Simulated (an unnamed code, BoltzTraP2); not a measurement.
# BaO2: band edges, effective masses and transport

Aim: where do the bands of BaO2 have their extrema, how heavy are electrons and holes, and what Seebeck coefficient follows?

Calculated with the unnamed code; DFT LDA, scalar-relativistic, plane waves, PAW.

This is a report of a sequence of runs, with most program output left out.

**1. The starting structure**

Symmetry: Cmmm, No. 65, orthorhombic system. The conventional cell has a = 3.875 Å, b = 7.921 Å, c = 3.664 Å, α = 90.00°, β = 90.00°, γ = 90.00°. Nearest to Ba lie 8 O at 2.77 Å. Nearest to O lie 1 O at 1.52 Å and 4 Ba at 2.77 Å. Farther neighbours and most contacts between anions are not listed.

**2. A first look on a coarse mesh**

A coarse mesh with broad smearing shows cheaply whether there is a gap and how far the cell is from rest. The later settings follow from it.

Contents of input.yaml:

```yaml
crystal:
  lattice:
    - [1.9377, -3.960469, 0.0]
    - [1.9377, 3.960469, 0.0]
    - [0.0, 0.0, 3.66374]
  atoms:
    - { symbol: Ba, position: [0.0, 0.0, 0.0] }
    - { symbol: O, position: [0.403853, 0.596147, 0.5] }
    - { symbol: O, position: [0.596147, 0.403853, 0.5] }
kpoints:
  mp_grid: { grid: [6, 6, 6] }
hamiltonian:
  xc: lda
scf:
  occupations: { method: gaussian, width: 0.1 }
output:
  forces: true
  stress: true
  eigenvalues: true
```

Command:

```sh
> dft run input.yaml --threads 2 --pin off --max-ram 5120MiB --backend cpu --events-out ev --progress --plain --runs-dir out
```

The job ended after 2.6 s (2 threads of Arm Neoverse V1, shared host; peak memory 0.32 GiB).

A gap read on the k-mesh alone can miss the band edges.

This step gave:

```yaml
free_energy: -6890.3873 eV
pressure: -7.952 GPa
energy_per_atom: -2296.7958 eV
volume_per_atom: 18.74 Å³
vbm_k: -0.5, -0.5, -0.5
cbm_k: 0, 0, 0
gap_on_the_ground_state_mesh: 2.304 eV
direct_gap_on_the_ground_state_mesh: 2.401 eV
```

Force by atom:

```csv
atom,x (eV/Å),y (eV/Å),z (eV/Å),size
Ba1,0.000,0.000,0.000,0.000
O2,0.000,-0.963,0.000,0.963
O3,0.000,0.963,0.000,0.963
```

The cell starts stretched (-8.0 GPa), and the mesh shows a gap of 2.30 eV.

**3. Rough relaxation**

The start is far from rest, so a rough relaxation on the coarse mesh comes first.

Edit input.yaml of step 2 so:

```diff
@@ -19 +19,6 @@
   eigenvalues: true
+relax:
+  adjacent_minimum: "off"
+  f_tol: 0.05
+  max_steps: 80
+  cell: { stress_tol: 0.5 }
```

It took 13 s on 2 threads; peak memory 0.34 GiB.

Relaxation path:

```csv
step,energy less that of the first step (eV),largest force component (eV/Å),pressure (GPa),volume (Å³)
1,0.0000,0.9631,-7.95,56.23
2,-0.1413,0.5382,1.77,49.75
3,-0.2073,0.1117,-0.54,49.23
4,-0.2406,0.3186,-0.08,46.98
5,-0.2481,0.0408,0.02,46.26
6*,-0.2336,0.0386,-0.55,46.26
7,-0.2379,0.0043,0.10,45.39
8*,-0.2355,0.0059,0.03,45.39
```

Relaxation steps marked * repeat the geometry before them on a plane-wave basis chosen anew for their cell, so energy and pressure can jump there.

Forces are held to the 8 operations that the run works with; a distortion that breaks them can't arise in this run.

```csv
cell as run,before,after,change
a (Å),4.409,3.910,-11.3 %
b (Å),4.409,3.910,-11.3 %
c (Å),3.664,3.446,-5.9 %
γ (°),127.86,120.48,-5.8 %
volume (Å³/atom),18.74,15.13,-19.3 %
```

The atoms that moved most (Å, as changes of fractional coordinates times the final cell):

```csv
atom,dx,dy,dz,length
O2,0.000,0.081,0.000,0.081
O3,0.000,-0.081,0.000,0.081
```

The relaxed structure:

```xyz
3
Lattice="1.9407 -3.3939 0.0000 1.9407 3.3939 0.0000 0.0000 0.0000 3.4460" Properties=species:S:1:pos:R:3 pbc="T T T"
Ba    0.0000    0.0000    0.0000
O     1.9407    0.7336    1.7230
O     1.9407   -0.7336    1.7230
```

Numbers from this step:

| Item | Value |
| --- | --- |
| free energy | -6890.6228 eV |
| pressure | 0.03332 GPa |
| energy per atom | -2296.8743 eV |
| volume per atom | 15.13 Å³ |
| gap on the ground-state mesh | 1.655 eV |
| direct gap on the ground-state mesh | 1.808 eV |

The relaxation ends with a largest force component of 0.0059 eV/Å and a pressure of 0.03 GPa.

**4. Relaxation**

Band edges move by tens of meV for each per cent of volume, so cell and ions are relaxed before anything is read from the bands.

Contents of input.yaml:

```yaml
crystal:
  lattice:
    - [1.9406599635, -3.3938819329, 0.0]
    - [1.9406599635, 3.3938819329, 0.0]
    - [0.0, 0.0, 3.4459786785]
  atoms:
    - { symbol: Ba, position: [0.0, 0.0, 0.0] }
    - { symbol: O, position: [0.3919269446, 0.6080730554, 0.5] }
    - { symbol: O, position: [0.6080730554, 0.3919269446, 0.5] }
kpoints:
  mp_grid: { grid: [8, 8, 8] }
hamiltonian:
  xc: lda
scf:
  occupations: { method: gaussian, width: 0.02 }
output:
  forces: true
  stress: true
  eigenvalues: true
  write_density: true
  write_potential: true
  elf: true
  volumetric_format: npy
relax:
  adjacent_minimum: "off"
  f_tol: 0.005
  max_steps: 80
  cell: { stress_tol: 0.05 }
```

It took 24 s on 2 threads; peak memory 0.37 GiB.

Step by step:

```csv
step,energy less that of the first step (eV),largest force component (eV/Å),pressure (GPa),volume (Å³)
1,0.0000,0.0060,0.04,45.39
2,0.0010,0.0116,0.10,45.58
3,0.0001,0.0024,0.02,45.51
4,0.0004,0.0070,0.01,45.59
5,0.0004,0.0064,0.01,45.60
6,0.0004,0.0001,0.00,45.60
7*,0.0000,0.0011,0.02,45.60
8,-0.0003,0.0001,-0.01,45.53
9*,-0.0002,0.0003,-0.02,45.53
```

Relaxation steps marked * repeat the geometry before them on a plane-wave basis chosen anew for their cell, so energy and pressure can jump there. Relaxation step 2 was tried and not accepted.

Forces are held to the 8 operations that the run works with; a distortion that breaks them can't arise in this run.

```csv
"conventional cell, symmetrised",before,after,change
a (Å),3.881,3.881,+0.0 %
b (Å),6.788,6.815,+0.4 %
c (Å),3.446,3.442,-0.1 %
volume (Å³/atom),15.13,15.18,+0.3 %
```

The relaxed structure:

```xyz
3
Lattice="1.9407 -3.4073 0.0000 1.9407 3.4073 0.0000 0.0000 0.0000 3.4424" Properties=species:S:1:pos:R:3 pbc="T T T"
Ba    0.0000    0.0000    0.0000
O     1.9407    0.7337    1.7212
O     1.9407   -0.7337    1.7212
```

Numbers from this step:

```yaml
free_energy: -6890.6230 eV
pressure: -0.01507 GPa
volume_per_atom: 15.18 Å³
gap_on_the_ground_state_mesh: 1.686 eV
direct_gap_on_the_ground_state_mesh: 1.821 eV
```

Electrostatic potential energy in the ab plane of the cell as run, not the conventional one, at fractional z = 0.500, with atoms of O within 0.2 Å of it. With pseudopotentials it is smooth inside the atoms' cores, unlike the true potential.

Values in eV, 14 rows by 14 columns, each cell a mean:
```
  9  10  11  12  13  14  15  15  14  14  12  11  10   9
 10  11  12  13  14  14  13  13  13  13  12  11  10  10
 11  12  13  13  12   5  -4  -5   4  11  12  11  11  11
 13  13  13  12   0 -20 -28 -23  -7  10  11  12  12  12
 14  14  13   4 -22 -39 -43 -29  -8   8  10  11  13  14
 15  14  11 -10 -33 -45 -43 -23  -5  -8  -7   4  13  14
 15  14   9 -14 -30 -37 -30 -14 -23 -29 -23  -5  13  15
 15  14  11  -3 -14 -12  -7 -30 -43 -43 -28  -4  13  15
 14  14  12   9   6   5 -12 -37 -45 -39 -20   5  14  14
 13  13  12  11  11   6 -14 -30 -33 -22   0  12  14  13
 12  11  11  11  11   9  -3 -14 -10   4  12  13  13  12
 10  10  10  11  12  12  11   9  11  13  13  13  12  11
  9   9  10  11  13  14  14  14  14  14  13  12  11  10
  9   9  10  12  13  14  15  15  15  14  13  11  10   9
```
Columns run along a (3.9 Å; values clipped at the 3rd and 97th percentile), rows up along b (3.9 Å). Atoms in or near the plane, at fractional coordinates: O at (0.39, 0.61), O at (0.61, 0.39).

Valence density in the ab plane of the cell as run, not the conventional one, at fractional z = 0.500, with atoms of O within 0.2 Å of it. It is the smooth field of the valence electrons, not physical close to the nuclei.

Values in e/Å³, 14 rows by 14 columns, each cell a mean:
```
0.1 0.1 0.1 0.1 0.1 0.1 0.1 0.2 0.2 0.2 0.1 0.1 0.1 0.1
0.1 0.1 0.0 0.1 0.1 0.2 0.3 0.5 0.5 0.3 0.2 0.1 0.1 0.1
0.1 0.1 0.1 0.1 0.3 0.8 1.4 1.7 1.1 0.5 0.2 0.1 0.1 0.1
0.1 0.1 0.1 0.3 0.9 2.6 4.3 3.6 1.6 0.6 0.3 0.2 0.2 0.1
0.1 0.1 0.2 0.8 2.6 5.6 6.7 3.8 1.5 0.7 0.6 0.5 0.3 0.2
0.1 0.1 0.5 1.8 5.0 6.9 5.2 2.5 1.4 1.5 1.6 1.1 0.5 0.2
0.1 0.2 0.7 2.4 4.9 4.7 3.0 1.9 2.5 3.8 3.6 1.7 0.5 0.2
0.1 0.3 0.7 1.5 2.1 1.7 1.6 3.0 5.2 6.7 4.3 1.4 0.3 0.1
0.1 0.2 0.5 0.7 0.8 0.9 1.7 4.7 6.9 5.6 2.6 0.8 0.2 0.1
0.1 0.2 0.2 0.3 0.4 0.8 2.1 4.9 5.0 2.6 0.9 0.3 0.1 0.1
0.1 0.1 0.1 0.2 0.3 0.7 1.5 2.4 1.8 0.8 0.3 0.1 0.1 0.1
0.1 0.1 0.1 0.1 0.2 0.5 0.7 0.7 0.5 0.2 0.1 0.1 0.0 0.1
0.1 0.1 0.1 0.1 0.2 0.2 0.3 0.2 0.1 0.1 0.1 0.1 0.1 0.1
0.1 0.1 0.1 0.1 0.1 0.1 0.1 0.1 0.1 0.1 0.1 0.1 0.1 0.1
```
Columns run along a (3.9 Å), rows up along b (3.9 Å). Atoms in or near the plane, at fractional coordinates: O at (0.39, 0.61), O at (0.61, 0.39).

ELF in the ab plane of the cell as run, not the conventional one, at fractional z = 0.500, with atoms of O within 0.2 Å of it. It is the smooth field of the valence electrons, not physical close to the nuclei.

Ten even steps from '_' (0.02) to '@' (0.87), each cell a mean:
```
____________..--====..______
__________::++%%%%**::______
______..--##@@@@@@**::______
______--**%%%%@@%%==..::::..
____--####**++##**--==****==
__..**@@##====******%%@@%%==
__--%%@@%%****##**##@@@@%%--
..++@@@@%%******==++%%@@++..
..++%%##++==****==**%%##::__
..::--::::++%%%%####**--____
________::##@@@@@@##--..____
________--%%@@%%**--________
________::++++--..__________
________......______________
```
Columns run along a (3.9 Å), rows up along b (3.9 Å). Atoms in or near the plane, at fractional coordinates: O at (0.39, 0.61), O at (0.61, 0.39).

**5. Tight relaxation**

The runs that follow take small differences, which need a base closer to rest than an ordinary relaxation gives.

Contents of input.yaml:

```yaml
crystal:
  lattice:
    - [1.9407091469, -3.407256664, 0.0]
    - [1.9407091469, 3.407256664, 0.0]
    - [0.0, 0.0, 3.4423607899]
  atoms:
    - { symbol: Ba, position: [0.0, 0.0, 0.0] }
    - { symbol: O, position: [0.3923360155, 0.6076639845, 0.5] }
    - { symbol: O, position: [0.6076639845, 0.3923360155, 0.5] }
kpoints:
  mp_grid: { grid: [8, 8, 8] }
hamiltonian:
  xc: lda
scf:
  occupations: { method: fixed }
output:
  forces: true
  stress: true
  eigenvalues: true
relax:
  adjacent_minimum: "off"
  f_tol: 0.001
  max_steps: 60
  cell: { stress_tol: 0.01 }
```

Wall time 17 s (2 threads); peak memory 0.36 GiB; 33 s of CPU time.

Little changed from the start: no atom moved by 0.005 Å and no cell edge by 0.1 %.

Numbers from this step:

| Quantity | Value |
| --- | --- |
| pressure | -0.001496 GPa |
| volume per atom | 15.16 Å³ |
| gap on the ground-state mesh | 1.681 eV |
| direct gap on the ground-state mesh | 1.818 eV |

**6. Band mesh and path**

A mesh of 12×12×12 points at fixed density shows where the extrema lie and feeds the interpolation.

Contents of input.yaml:

```yaml
crystal:
  lattice:
    - [1.9413969823, -3.4047285825, 0.0]
    - [1.9413969823, 3.4047285825, 0.0]
    - [0.0, 0.0, 3.4413777361]
  atoms:
    - { symbol: Ba, position: [0.0, 0.0, 0.0] }
    - { symbol: O, position: [0.3922613319, 0.6077386681, 0.5] }
    - { symbol: O, position: [0.6077386681, 0.3922613319, 0.5] }
kpoints:
  mp_grid: { grid: [8, 8, 8] }
  band_path:
    path:
      - [[0.0, 0.0, 0.0], [-0.5, 0.5, 0.0], [-0.33128375, 0.66871625, 0.0]]
      - [[0.33128375, 0.33128375, 0.0], [0.0, 0.0, 0.0], [0.0, 0.0, 0.5], [0.33128375, 0.33128375, 0.5]]
      - [[-0.33128375, 0.66871625, 0.5], [-0.5, 0.5, 0.5], [-0.5, 0.5, 0.0]]
      - [[0.0, 0.0, 0.0], [0.0, 0.5, 0.0], [0.0, 0.5, 0.5], [0.0, 0.0, 0.5], [-0.5, 0.5, 0.5]]
    npoints: 8
hamiltonian:
  xc: lda
scf:
  occupations: { method: gaussian, width: 0.01 }
  n_extra_bands: 9
output:
  eigenvalues: true
  boltztrap: { nscf_kmesh: [12, 12, 12] }
checkpoint:
  read: start.run
  write: ck
  compress: false
  write_wavefunctions: false
  write_every: 100000
```

The job ended after 8.9 s (2 threads; peak memory 0.36 GiB; 17 s of CPU time).

Electronic bands along the path, in eV, zero at the Fermi level of the run; v1 is the highest filled band, c1 the lowest empty one:

```csv
point,v4,v3,v2,v1,c1,c2,c3,c4
Γ,-4.57,-4.07,-2.76,-0.98,0.84,4.04,4.05,5.34
halfway,-4.61,-4.43,-1.83,-1.43,1.11,2.73,4.54,6.22
Y,-4.64,-4.60,-1.97,-1.01,1.43,2.88,4.12,6.82
halfway,-4.92,-4.88,-1.88,-1.05,1.90,2.99,4.55,6.33
C0,-5.40,-5.32,-1.66,-1.16,3.04,3.26,4.75,5.07
jump to Σ0,-5.40,-5.32,-1.66,-1.16,3.04,3.26,4.75,5.07
halfway,-5.34,-5.11,-1.92,-1.16,2.38,3.93,4.28,4.62
Γ,-4.57,-4.07,-2.76,-0.98,0.84,4.04,4.05,5.34
halfway,-5.51,-4.95,-2.53,-1.35,2.45,3.35,4.20,4.95
Z,-6.36,-5.81,-2.27,-1.67,2.59,2.83,4.18,6.22
halfway,-4.68,-4.36,-2.62,-2.43,3.31,3.63,5.50,6.34
A0,-4.67,-4.57,-2.26,-2.05,2.96,5.70,6.36,6.42
jump to E0,-4.67,-4.57,-2.26,-2.05,2.96,5.70,6.36,6.42
halfway,-5.66,-5.61,-1.81,-1.31,2.23,5.87,5.96,7.24
T,-6.22,-5.70,-1.60,-0.84,1.75,5.69,5.79,7.83
halfway,-5.61,-5.48,-1.85,-0.93,2.42,3.45,6.07,6.09
Y,-4.64,-4.60,-1.97,-1.01,1.43,2.88,4.12,6.82
jump to Γ,-4.57,-4.07,-2.76,-0.98,0.84,4.04,4.05,5.34
halfway,-5.11,-4.93,-2.02,-1.16,1.92,2.90,4.62,5.97
S,-5.84,-5.65,-1.33,-1.21,1.87,3.17,4.96,6.70
halfway,-4.84,-4.73,-2.25,-1.61,2.79,4.20,6.06,6.14
R,-4.08,-4.04,-2.93,-2.00,3.48,4.72,5.71,5.98
halfway,-5.12,-4.95,-2.37,-2.25,3.33,3.81,5.43,5.84
Z,-6.36,-5.81,-2.27,-1.67,2.59,2.83,4.18,6.22
halfway,-6.24,-6.16,-1.89,-1.51,3.54,4.27,5.00,5.44
T,-6.22,-5.70,-1.60,-0.84,1.75,5.69,5.79,7.83
```

On this path the gap is indirect, 1.68 eV, with the valence top at T and the conduction bottom at Γ. The least direct gap is 1.82 eV.

**7. Curvature at the band edges**

The curvature is taken from levels at small steps around each extremum, in 13 directions and at two step lengths.

input.yaml, the sections that differ from step 6:

```yaml
kpoints:
  mp_grid: { grid: [8, 8, 8] }
output:
  eigenvalues: true
  eigenstates:
    kpoints:
      - [0.0, 0.0, 0.0]
      - [0.002471863, 0.002471863, 0.0]
      - [-0.004335035, 0.004335035, 0.0]
      - [0.0, 0.0, 0.004381698]
      - [-0.001317461, 0.004813204, 0.0]
      - [0.004813204, -0.001317461, 0.0]
      - [0.001747871, 0.001747871, 0.003098329]
      - [0.001747871, 0.001747871, -0.003098329]
      [... 204 more points cut here ...]
# crystal, hamiltonian, scf, checkpoint: as in step 6
```

Elapsed: 6.5 s, on 2 threads; peak memory 0.35 GiB.

This step gave:

* gap: 1.681 eV
* least direct gap at the extrema: 1.817 eV

Principal masses from central differences at 0.008 and 0.03 1/Å; none where several bands meet, where no mass tensor could be fitted or where the gap at the point is too small for a parabola. Band extrema:

```csv
band,point,k1,k2,k3,valleys in the zone,degeneracy,E - E_VBM (eV),direct gap there (eV),m1 (m_e),m2 (m_e),m3 (m_e),DOS mass of one valley (m_e),conductivity mass (m_e),non-parabolicity (1/eV)
conduction,Γ,0,0,0,1,1,1.681,1.817,0.36,0.588,1.03,0.602,0.55,-
conduction,T,-0.5,-0.5,-0.5,1,1,2.589,2.589,0.327,0.464,0.81,0.497,0.465,-
valence,T,-0.5,-0.5,-0.5,1,1,0,2.589,-,-,-,-,-,-
valence,Γ,0,0,0,1,1,-0.1362,1.817,1.56,1.56,6.57,2.52,2.1,-
```

Cartesian directions of the cell. Directional masses, by row:

```csv
band,point,branch from the edge,offset from the edge (eV),m along 100 (m_e),m along 010 (m_e),m along 001 (m_e),m along 110 (m_e),m along 101 (m_e),m along 011 (m_e),m along 111 (m_e)
conduction,Γ,1,0,0.588,1.03,0.36,0.749,0.446,0.533,0.55
conduction,T,1,0,0.464,0.327,0.811,0.384,0.59,0.466,0.465
valence,T,1,0,0.4,0.976,6.01,0.513,0.922,1.68,0.932
valence,Γ,1,0,6.32,1.55,1.57,2.57,2.51,1.56,2.1
```

The band alignment (eV, zero at the valence-band maximum):

```csv
,energy (eV)
conduction Γ,1.68
conduction T,2.59
valence T,0.00
valence Γ,-0.14
```

The refined gap is 1.681 eV, within a few meV of the value on the ground-state mesh. Spin–orbit coupling is left out, and with these heavy atoms it can move the edges and change the masses.

(Part 1 of 2 ends here.)

[Launcher and loader lines and one remark on files are left out of these logs.]

[Logs are printed without paths, hosts, clocks, repeated set-up lines and the standing remarks that a program may print on its own settings, such as how far it seeks lower states.]

[Hosts, paths, dates, database ids (printed as entryN), source tags and the programs' standing remarks are cut or masked in the printed files.]
